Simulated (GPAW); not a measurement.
# Near-edge structure at the P K edge of LiPF6 (R-3), part 2 of 2

Aim: the near-edge shape at the P K edge of LiPF6 (R-3), and what the core hole does to it.

GPAW 26.7.0; X-ray absorption from dipole matrix elements to empty bands, plane-wave PAW LDA.

So far. Step 2 (Ground state of the crystal): The mesh shows a gap of 8.08 eV, so the hole is first treated in a charged cell, without the excited electron. Step 3 (Spectrum without a core hole, P atom 1): Main maxima below 24 eV (height): 5.6 eV (4.26) and 15.7 eV (0.39). A K edge sees empty p states on the absorber.

## 5. Spectrum with FCH, P atom 1

The holes are 4.8 Å apart. In GPAW the data set carries the hole's charge, so charge=0 means a charged cell and charge=-1 a neutral one. The excited electron is left out and a uniform background balances the charge. After the field has converged, empty bands are computed with the density fixed and the dipole matrix elements are summed.

Input file xas.py:

```python
import numpy as np
from ase import Atoms
from ase.parallel import parprint, paropen
from gpaw import GPAW, PW, FermiDirac, Mixer, MixerDif, setup_paths
from gpaw.test import gen
setup_paths.insert(0, '.')
gen('P', name='fch1s', xcname='LDA', corehole=(1, 0, 1), write_xml=True)
from gpaw.mpi import world
world.barrier()

atoms = Atoms('PF6Li',
    cell=[[4.80252604, 0, 0],
     [-2.40126302, -4.15910955, 0],
     [0, 2.7727397, -4.15377473]],
    scaled_positions=[[0, 0, 0],
     [0.8830614, 0.55697711, 0.77560891],
     [0.67391571, 0.89254751, 0.77560891],
     [0.2186318, 0.1016932, 0.77560891],
     [0.32608429, 0.10745249, 0.22439109],
     [0.7813682, 0.8983068, 0.22439109],
     [0.1169386, 0.44302289, 0.22439109],
     [0.5, 0, 0.5]],
    pbc=True)
atoms.calc = calc = GPAW(legacy_gpaw=True, mode=PW(500, force_complex_dtype=True), xc='LDA', setups={0: 'fch1s'},
    kpts={'size': (5, 5, 5), 'gamma': True}, occupations=FermiDirac(0.02),
    charge=0, mixer=Mixer(0.1, 5, 50), maxiter=150,
    convergence={'density': 0.0001, 'eigenstates': 1e-6}, txt='scf.txt')
energy = atoms.get_potential_energy() + calc.get_reference_energy()
ef = calc.get_fermi_level()
out = dict(energy=energy, fermi=ef, forces=atoms.get_forces().tolist())
parprint(f'all-electron energy {energy:.4f} eV, Fermi level {ef:.4f} eV')
ev = np.array([[calc.get_eigenvalues(k, s) for k in range(len(calc.get_ibz_k_points()))] for s in range(calc.get_number_of_spins())])
out['homo'], out['lumo'], out['counts'] = ev[ev < ef].max(), ev[ev > ef].min(), sorted(set((ev < ef).sum((0, 2)).tolist()))
out['filled'] = (ev[:, 0] < ef).sum(1).tolist()

from ase.units import Ha
from gpaw.xas import dipole_matrix_elements
nb = int(calc.get_number_of_electrons() / 2) + 53
top, nb = nb, nb + 8 + nb // 12
nscf = calc.fixed_density(kpts={'size': (7, 7, 7), 'gamma': True}, nbands=nb,
    convergence={'bands': top, 'eigenstates': 5e-3}, maxiter=60, txt='nscf.txt')
cell = atoms.cell.array
ops = [cell.T @ U.T @ np.linalg.inv(cell.T) for U in nscf.wfs.kd.symmetry.op_scc]
filled = [24]  # bands filled in the ground state, by spin
E = np.arange(-6, 34, 0.1)
fwhm = np.interp(E, [4, 25], [0.9, 3.5])
Y, X, zero, highest = 0, 0, 1e9, 1e9
for spin in range(nscf.get_number_of_spins()):
    wfs = nscf.wfs
    mine = wfs.bd.get_slice()  # this rank's bands
    A = dipole_matrix_elements(wfs.setups[0])
    eps = np.zeros((wfs.kd.nibzkpts, nb))
    d = np.zeros((3, A.shape[1], wfs.kd.nibzkpts, nb), complex)
    for kpt in wfs.kpt_u:
        if kpt.s == spin and 0 in kpt.P_ani:
            eps[kpt.k, mine] = kpt.eps_n * Ha
            d[:, :, kpt.k, mine] = (kpt.weight * wfs.nspins / 2) ** 0.5 * np.inner(A, kpt.P_ani[0])
    world.sum(eps)
    world.sum(d)
    T = np.einsum('amkn,bmkn->abkn', d, d.conj()).real
    T = sum(np.einsum('ai,ijkn,bj->abkn', R, T, R) for R in ops) / len(ops)
    empty = np.ones_like(eps, bool) & (np.arange(nb) >= filled[spin])
    zero, highest = min(zero, eps[empty].min()), min(highest, eps[:, top - 1].min())
    lines = [(eps, T, empty)] if spin == 0 else lines + [(eps, T, empty)]
for eps, T, empty in lines:
    f = np.einsum('aakn->akn', T).reshape(3, -1)
    x = eps.ravel() - zero
    w = np.interp(x, E, fwhm) / 2.35482
    g = np.exp(-0.5 * ((E[:, None] - x) / w) ** 2) / (w * (2 * np.pi) ** 0.5)
    Y = Y + (f * empty.ravel()) @ g.T
    X = X + (f * ~empty.ravel()) @ g.T
out.update(E=E.round(2).tolist(), xas=Y.tolist(), xes=X.tolist(), zero=zero, valid=highest - zero, nk=len(eps), nb=nb)
for i in range(0, len(E), 10):
    parprint(f'{E[i]:7.2f}', *(f'{v:10.3e}' for v in Y[:, i]))
import json
with paropen('out.json', 'w') as f:
    json.dump(out, f)
```

Started as:

```
OMP_NUM_THREADS=1 mpirun -n 4 gpaw python xas.py
```

Numbers of over 12 decimals in the logs are rounded to 6 here.

The program printed:

```text
Input parameters:
  convergence: {density: 0.0001,
                eigenstates: 1e-06}
  kpts: {gamma: True,
         size: (5, 5, 5)}
  maxiter: 150
  mixer: {backend: pulay,
          beta: 0.1,
          method: separate,
          nmaxold: 5,
          weight: 50}
  mode: {ecut: 500.0,
         force_complex_dtype: True,
         name: pw}
  occupations: {fixmagmom: False,
                name: fermi-dirac,
                width: 0.02}
  setups: {0: fch1s}

Initialize ...

[... PAW data sets ...]

Reference energy: -23508.406207  # eV

Spin-paired calculation

[... convergence settings ...]
Symmetries present (total): 2
  [... symmetry matrices ...]

125 k-points: 5 x 5 x 5 Monkhorst-Pack grid
63 k-points in the irreducible part of the Brillouin zone
       k-points in crystal coordinates                weights
   0:     0.00000000    0.00000000    0.00000000          1/125
   1:     0.00000000    0.00000000    0.20000000          2/125
   2:     0.00000000    0.00000000    0.40000000          2/125
   3:     0.00000000    0.20000000   -0.40000000          2/125
   4:     0.00000000    0.20000000   -0.20000000          2/125
   5:     0.00000000    0.20000000    0.00000000          2/125
   6:     0.00000000    0.20000000    0.20000000          2/125
   7:     0.00000000    0.20000000    0.40000000          2/125
   8:     0.00000000    0.40000000   -0.40000000          2/125
   9:     0.00000000    0.40000000   -0.20000000          2/125
          ...
  62:     0.40000000    0.40000000    0.40000000          2/125

Wave functions: Plane wave expansion
  Cutoff energy: 500.000 eV
  Number of coefficients (min, max): 2091, 2119
  Pulay-stress correction: 0.000000 eV/Ang^3 (de/decut=0.000000)
  Using FFTW library
  Wavefunction extrapolation:
    Improved wavefunction reuse through dual PAW basis

Occupation numbers: Fermi-Dirac:
  width: 0.0200  # eV

Eigensolver
   Davidson(niter=2)

Densities:
  Coarse grid: 25*25*27 grid
  Fine grid: 50*50*54 grid
  Total Charge: 1.000000

Density mixing:
  Method: separate
  Backend: pulay
  Linear mixing parameter: 0.1
  old densities: 5
  Width of damping distribution: 1.1
  Damping of long wavelength oscillations: 50

[... Hamiltonian set-up ...]
Number of atoms: 8
Number of atomic orbitals: 32
Number of bands in calculation: 32
Number of valence electrons: 48
Bands to converge: occupied

... initialized

Initializing position-dependent things.

Density initialized from atomic densities
Creating initial wave functions:
  32 bands from LCAO basis set

          P
        F    F   Li

            FF
            F    F

Atomic positions and initial magnetic moments

Positions:
   0 P      0.000000    0.000000    0.000000    ( 0.0000,  0.0000,  0.0000)
   1 F      2.903477   -0.165967   -3.221705    ( 0.0000,  0.0000,  0.0000)
   2 F      1.093256   -1.561641   -3.221705    ( 0.0000,  0.0000,  0.0000)
   3 F      0.805793    1.727608   -3.221705    ( 0.0000,  0.0000,  0.0000)
   4 F      1.308007    0.175271   -0.932070    ( 0.0000,  0.0000,  0.0000)
   5 F      1.595470   -3.113978   -0.932070    ( 0.0000,  0.0000,  0.0000)
   6 F     -0.502214   -1.220403   -0.932070    ( 0.0000,  0.0000,  0.0000)
   7 Li     2.401263    1.386370   -2.076887    ( 0.0000,  0.0000,  0.0000)

Unit cell:
           periodic     x           y           z      points  spacing
  1. axis:    yes    4.802526    0.000000    0.000000    25     0.1578
  2. axis:    yes   -2.401263   -4.159110    0.000000    25     0.1384
  3. axis:    yes    0.000000    2.772740   -4.153775    27     0.1538

  Lengths:   4.802526   4.802526   4.994190
  Angles:  118.738406  90.000000 120.000000

Effective grid spacing dv^(1/3) = 0.1700

iter:   1   -52.220732
iter:   2   -51.186994   -1.48  -1.14
iter:   3   -50.200299   -0.84  -1.23
iter:   4   -50.271331   -2.10  -1.55
iter:   5   -50.163038   -1.96  -1.87
iter:   6   -50.167013   -3.43  -2.47
iter:   7   -50.160439c  -3.43  -2.56
iter:   8   -50.160014c  -4.11  -2.99
iter:   9   -50.159584c  -4.90  -3.12
iter:  10   -50.159584c  -6.38c -4.14c

Converged after 10 iterations.

Dipole moment: (0.000000, -0.000000, 0.000000) |e|*Ang

Energy contributions relative to reference atoms: (reference = -23508.406207)

Kinetic:         +7.598829
Potential:      -17.304179
External:        +0.000000
XC:             -41.227022
Entropy (-ST):   -0.000000
Local:           +0.772787
SIC:             +0.000000
--------------------------
Free energy:    -50.159584
Extrapolated:   -50.159584

Showing only first 2 kpts
 Kpt  Band  Eigenvalues  Occupancy
  0    22     -1.55775    2.00000
  0    23     -1.55759    2.00000
  0    24      4.35761    0.00000
  0    25      8.61232    0.00000

  1    22     -1.58265    2.00000
  1    23     -1.58249    2.00000
  1    24      4.57824    0.00000
[...]
Fermi level: 0.88542

Gap: 5.915 eV
Transition (v -> c):
  (s=0, k=0, n=23, [0.00, 0.00, 0.00]) -> (s=0, k=0, n=24, [0.00, 0.00, 0.00])
No difference between direct/indirect transitions

Forces in eV/Ang:
  0 P     0.00000    0.00000    0.00000
  1 F    -0.14096   -0.77689   -0.58656
  2 F     0.74337    0.26746   -0.58660
  3 F    -0.60155    0.50948   -0.58658
  4 F    -0.74337   -0.26746    0.58660
  5 F     0.60155   -0.50948    0.58658
  6 F     0.14096    0.77689    0.58656
  7 Li    0.00000    0.00000    0.00000
Scalar-relativistic atomic LDA calculation for P (Phosphorus, Z=15)
Core hole in 1s state (1s occupation: 1.0)
450 radial gridpoints.
|------------------------------------------------|
|------------------------------------------------|
[... the atom generator's iteration count ...]

Energy contributions:
-------------------------
Kinetic:     +261.768075
XC:           -17.966184
Potential:   -505.274962
-------------------------
Total:       -261.473071

state      eigenvalue         ekin         rmax
-----------------------------------------------
1s^1.0 :   -82.316117   109.824186        0.067
2s^2.0 :    -7.841975    17.549438        0.402
2p^6.0 :    -6.203561    17.373857        0.327
3s^2.0 :    -0.984498     2.880452        1.418
3p^3.0 :    -0.625684     2.280322        1.541
-----------------------------------------------
(units: Bohr and Hartree)

Generating PAW setup
Kinetic energy of the core from tauc = 249.749155
Cutoffs:
rc(s)=1.800
rc(p)=1.800
rc(d)=1.800
rc(vbar)=1.620
rc(comp)=1.800
rc(nct)=1.800

Kinetic energy of the core states: 249.166204
Charge: 1.0
Core electrons: 9.0
Valence electrons: 5.0
Pseudo-core charge: 0.082129
Shape function alpha=3.086
Pseudo-electron charge 5.474914
state    eigenvalue         norm
--------------------------------
3s(2) :    -0.984498     1.193424
*s    :     0.015502
3p(3) :    -0.625684     1.001979
*p    :     0.374316
*d    :     0.000000
--------------------------------

Diagonalizing with gridspacing h=0.050

state   all-electron     PAW
-------------------------------
3s:      -0.984498    -0.984928
3p:      -0.625684    -0.626173
*d:                   -0.152187
*f:                   -0.017358
-------------------------------
all-electron energy -23558.5658 eV, Fermi level 0.8854 eV
[...]
31.00  2.501e-06  2.501e-06  2.004e-06
  32.00  2.275e-06  2.275e-06  1.820e-06
  33.00  2.245e-06  2.245e-06  1.806e-06
```

Run time: 57 s. Hardware: 4 MPI ranks of AMD EPYC 9R14 (Zen 4), shared host; peak memory 0.49 GiB.

The P K spectrum, P atom 1, full core hole (charged cell) (energy from the lowest empty level; intensity scaled to a mean of 1 over the first 20 eV; polarised curves are means over the symmetry-equivalent atoms):

```tsv
E (eV)	isotropic	ε ⊥ c	ε ∥ c
-2.0	0.00	0.00	0.00
-1.0	0.00	0.00	0.00
0.0	0.00	0.00	0.00
1.0	0.00	0.00	0.00
2.0	0.00	0.00	0.00
3.0	0.03	0.03	0.02
4.0	6.50	6.75	5.99
5.0	9.55	9.30	10.04
6.0	0.30	0.34	0.23
7.0	0.30	0.35	0.20
8.0	0.36	0.36	0.35
9.0	0.32	0.26	0.43
10.0	0.41	0.36	0.50
11.0	0.29	0.31	0.26
12.0	0.12	0.13	0.08
13.0	0.09	0.09	0.07
14.0	0.14	0.15	0.12
15.0	0.19	0.20	0.16
16.0	0.20	0.22	0.18
17.0	0.22	0.24	0.19
18.0	0.25	0.27	0.19
19.0	0.23	0.26	0.18
20.0	0.20	0.20	0.19
21.0	0.19	0.17	0.23
22.0	0.22	0.19	0.28
23.0	0.25	0.21	0.31
24.0	0.28	0.25	0.35
25.0	0.32	0.29	0.40
26.0	0.37	0.34	0.43
27.0	0.42	0.42	0.42
28.0	0.45	0.48	0.40
29.0	0.45	0.49	0.37
30.0	0.40	0.43	0.33
31.0	0.34	0.37	0.30
32.0	0.31	0.33	0.27
```

Main maxima below 24 eV (height): 4.6 eV (13.94). 

The hole costs E(hole) − E(ground) = 2150.77 eV, and the lowest empty level of the hole cell on the spectrum's mesh lies at 4.36 eV, which puts the zero at 2155.13 eV. One term is added: -15.84 eV, since the hole is spin-paired here and a spin-polarised one costs that much less in the free atom (computed apart). The photon energy is then 2139.29 eV. The functional and the charged cell's background leave an error in such absolute values: in the free atom LDA prices this hole 8.5 eV below PBE (computed apart), and PBE is itself good to a few eV.

## 6. Excitation energy, P atom 1

With the excited electron kept in the cell the system stays neutral, and the energy difference is an excitation energy by itself. In a small cell that electron takes up a good share of the lowest empty band, or all of one, which shifts the value from the true onset.

Changed against the first core-hole run: core hole to XCH, with the smearing that suits a partly filled band.

Input file scf.py:

```python
import numpy as np
from ase import Atoms
from ase.parallel import parprint, paropen
from gpaw import GPAW, PW, FermiDirac, Mixer, MixerDif, setup_paths
from gpaw.test import gen
setup_paths.insert(0, '.')
gen('P', name='fch1s', xcname='LDA', corehole=(1, 0, 1), write_xml=True)
from gpaw.mpi import world
world.barrier()

atoms = Atoms('PF6Li',
    cell=[[4.80252604, 0, 0],
     [-2.40126302, -4.15910955, 0],
     [0, 2.7727397, -4.15377473]],
    scaled_positions=[[0, 0, 0],
     [0.8830614, 0.55697711, 0.77560891],
     [0.67391571, 0.89254751, 0.77560891],
     [0.2186318, 0.1016932, 0.77560891],
     [0.32608429, 0.10745249, 0.22439109],
     [0.7813682, 0.8983068, 0.22439109],
     [0.1169386, 0.44302289, 0.22439109],
     [0.5, 0, 0.5]],
    pbc=True)
atoms.calc = calc = GPAW(legacy_gpaw=True, mode=PW(500, force_complex_dtype=True), xc='LDA', setups={0: 'fch1s'},
    kpts={'size': (5, 5, 5), 'gamma': True}, occupations=FermiDirac(0.04),
    charge=-1, mixer=Mixer(0.1, 5, 50), maxiter=150,
    convergence={'density': 0.0001, 'eigenstates': 1e-6}, txt='scf.txt')
energy = atoms.get_potential_energy() + calc.get_reference_energy()
ef = calc.get_fermi_level()
out = dict(energy=energy, fermi=ef, forces=atoms.get_forces().tolist())
parprint(f'all-electron energy {energy:.4f} eV, Fermi level {ef:.4f} eV')
ev = np.array([[calc.get_eigenvalues(k, s) for k in range(len(calc.get_ibz_k_points()))] for s in range(calc.get_number_of_spins())])
out['homo'], out['lumo'], out['counts'] = ev[ev < ef].max(), ev[ev > ef].min(), sorted(set((ev < ef).sum((0, 2)).tolist()))
out['filled'] = (ev[:, 0] < ef).sum(1).tolist()
import json
with paropen('out.json', 'w') as f:
    json.dump(out, f)
```

Started as:

```
OMP_NUM_THREADS=1 mpirun -n 4 gpaw python scf.py
```

The program printed:

```text
Input parameters:
  charge: -1
  convergence: {density: 0.0001,
                eigenstates: 1e-06}
  kpts: {gamma: True,
         size: (5, 5, 5)}
  maxiter: 150
  mixer: {backend: pulay,
          beta: 0.1,
          method: separate,
          nmaxold: 5,
          weight: 50}
  mode: {ecut: 500.0,
         force_complex_dtype: True,
         name: pw}
  occupations: {fixmagmom: False,
[...]
--------------------------------
3s(2) :    -0.984498     1.193424
*s    :     0.015502
3p(3) :    -0.625684     1.001979
*p    :     0.374316
*d    :     0.000000
--------------------------------

Diagonalizing with gridspacing h=0.050

state   all-electron     PAW
-------------------------------
3s:      -0.984498    -0.984928
3p:      -0.625684    -0.626173
*d:                   -0.152187
*f:                   -0.017358
-------------------------------
all-electron energy -23553.3544 eV, Fermi level 5.8215 eV
[key lines of the parts left out:]
Converged after 11 iterations.
Dipole moment: (0.000000, -0.000000, 0.000000) |e|*Ang
Free energy:    -44.958524
Fermi level: 5.82149
```

Elapsed: 14 s, on 4 MPI ranks; peak memory 0.23 GiB.

The total-energy difference is 2155.98 eV. With the free-atom term of -15.84 eV for this edge, the photon energy is 2140.14 eV.

## 7. Spectrum with FCH, P atom 1

A test of how far the result depends on this setting.

Changed against the first core-hole run: broadening from Gaussian full width 0.9 eV up to 4 eV, rising linearly to 3.5 eV at 25 eV to Gaussian full width 0.5 eV up to 4 eV, rising linearly to 1.5 eV at 25 eV.

Changes to xas.py since step 5:

```diff
@@ -45,3 +45,3 @@
 E = np.arange(-6, 34, 0.1)
-fwhm = np.interp(E, [4, 25], [0.9, 3.5])
+fwhm = np.interp(E, [4, 25], [0.5, 1.5])
 Y, X, zero, highest = 0, 0, 1e9, 1e9
```

Started as:

```
OMP_NUM_THREADS=1 mpirun -n 4 gpaw python xas.py
```

The program printed:

```text
Input parameters:
  convergence: {density: 0.0001,
                eigenstates: 1e-06}
  kpts: {gamma: True,
         size: (5, 5, 5)}
  maxiter: 150
  mixer: {backend: pulay,
          beta: 0.1,
          method: separate,
          nmaxold: 5,
          weight: 50}
  mode: {ecut: 500.0,
         force_complex_dtype: True,
         name: pw}
  occupations: {fixmagmom: False,
                name: fermi-dirac,
[...]
*p    :     0.374316
*d    :     0.000000
--------------------------------

Diagonalizing with gridspacing h=0.050

state   all-electron     PAW
-------------------------------
3s:      -0.984498    -0.984928
3p:      -0.625684    -0.626173
*d:                   -0.152187
*f:                   -0.017358
-------------------------------
all-electron energy -23558.5658 eV, Fermi level 0.8854 eV
[...]
32.00  2.016e-06  2.016e-06  1.600e-06
  33.00  2.392e-06  2.392e-06  1.403e-06
[key lines of the parts left out:]
Converged after 10 iterations.
Dipole moment: (0.000000, -0.000000, 0.000000) |e|*Ang
Free energy:    -50.159584
Fermi level: 0.88542
```

Elapsed: 58 s, on 4 MPI ranks; peak memory 0.49 GiB.

```tsv
E (eV)	first run	this run
-2.0	0.00	0.00
-1.0	0.00	0.00
0.0	0.00	0.00
1.0	0.00	0.00
2.0	0.00	0.00
3.0	0.03	0.00
4.0	6.50	3.72
5.0	9.55	9.91
6.0	0.30	0.11
7.0	0.30	0.30
8.0	0.36	0.44
9.0	0.32	0.22
10.0	0.41	0.51
11.0	0.29	0.29
12.0	0.12	0.07
13.0	0.09	0.05
14.0	0.14	0.15
15.0	0.19	0.21
16.0	0.20	0.20
17.0	0.22	0.20
18.0	0.25	0.29
19.0	0.23	0.27
20.0	0.20	0.14
21.0	0.19	0.17
22.0	0.22	0.22
23.0	0.25	0.25
24.0	0.28	0.24
25.0	0.32	0.35
26.0	0.37	0.38
27.0	0.42	0.38
28.0	0.45	0.52
29.0	0.45	0.52
30.0	0.40	0.40
31.0	0.34	0.30
32.0	0.31	0.28
```

The scaled spectrum changes by 35 % r.m.s. The highest intensity below 16 eV goes from 4.6 eV (13.94) to 4.6 eV (19.61).

The photon energy of the zero moves by +0.00 eV.

## 8. With and without the hole

Both curves are counted from their own zero, so only the shift of weight within the empty states shows.

```tsv
E (eV)	no hole	FCH
-2.0	0.00	0.00
-1.0	0.00	0.00
0.0	0.00	0.00
1.0	0.01	0.00
2.0	0.00	0.00
3.0	0.08	0.03
4.0	1.11	6.50
5.0	3.70	9.55
6.0	4.15	0.30
7.0	3.09	0.30
8.0	2.55	0.36
9.0	1.72	0.32
10.0	0.49	0.41
11.0	0.26	0.29
12.0	0.32	0.12
13.0	0.37	0.09
14.0	0.37	0.14
15.0	0.38	0.19
16.0	0.39	0.20
17.0	0.32	0.22
18.0	0.26	0.25
19.0	0.26	0.23
20.0	0.28	0.20
21.0	0.30	0.19
22.0	0.33	0.22
23.0	0.36	0.25
24.0	0.41	0.28
25.0	0.47	0.32
26.0	0.52	0.37
27.0	0.53	0.42
28.0	0.48	0.45
29.0	0.42	0.45
30.0	0.39	0.40
```

With each curve scaled to its own mean, the area from −2 to 6 eV with the hole is 16.6 against 7.0, and the centre of weight from −1 to 20 eV moves by -2.0 eV: the hole pulls the absorber's empty states down.

## 9. Summary of results

| Item | Value |
| --- | --- |
| absorber and edge | P K, atom 1 of the ground-state input (counted from 1) |
| surroundings | 6 F at 1.62 Å (octahedral, site symmetry -3) |
| highest intensity below 16 eV | 4.6 eV above the zero, height 13.94 |
| photon energy of the zero, with the added terms | 2139.3 eV (raw 2155.1 eV; LDA puts this hole about 8 eV below PBE, itself good to a few eV) |

**Reading.** The P K edge of atom 1, with 6 F at 1.62 Å (octahedral, site symmetry -3), has its highest intensity of the first 16 eV at 4.6 eV above the zero, near 2144 eV in photon energy (LDA puts this hole about 8 eV below PBE, itself good to a few eV), 13.9 times the mean level of the first 20 eV (Gaussian full width 0.9 eV up to 4 eV, rising linearly to 3.5 eV at 25 eV). With each curve scaled to its own mean, the area from −2 to 6 eV with the hole is 16.6 against 7.0, and the centre of weight from −1 to 20 eV moves by -2.0 eV: the hole pulls the absorber's empty states down. The neutral-cell energy lies +0.9 eV from the charged-cell zero, a gap made of the charged-cell error and of where the added electron settles. Changing the broadening from Gaussian full width 0.9 eV up to 4 eV, rising linearly to 3.5 eV at 25 eV to Gaussian full width 0.5 eV up to 4 eV, rising linearly to 1.5 eV at 25 eV alters the shape by 35 % r.m.s., so the choice matters here. At the P K edge of atom 1 polarisation matters most near 4.8 eV, where the curves differ by 1.0 on this scale. The holes are only 4.8 Å apart, so the shape is probably not converged with cell size; no larger cell was run here. The mesh is coarse (0.26 Å⁻¹ between points), so small maxima may be mesh ripples. The structure is a computed Materials Project entry and may be a hypothetical form.

[Banner, clock and machine lines of the logs are left out without a mark of their own.]

[Logs are printed without paths, hosts, clocks, repeated set-up lines and the standing remarks that a program may print on its own settings, such as how far it seeks lower states.]

[Hosts, paths, dates, database ids (printed as entryN), source tags and the programs' standing remarks are cut or masked in the printed files.]

[Lists of maxima count a maximum above −3 eV only where it reaches 4 % of the highest in the window and stands out from its surroundings by 2 % of it (1.5 % where it reaches 55 %); shoulders and weaker maxima are passed over, and of the rest the first, up to two pre-edge ones and the few strongest are named.]
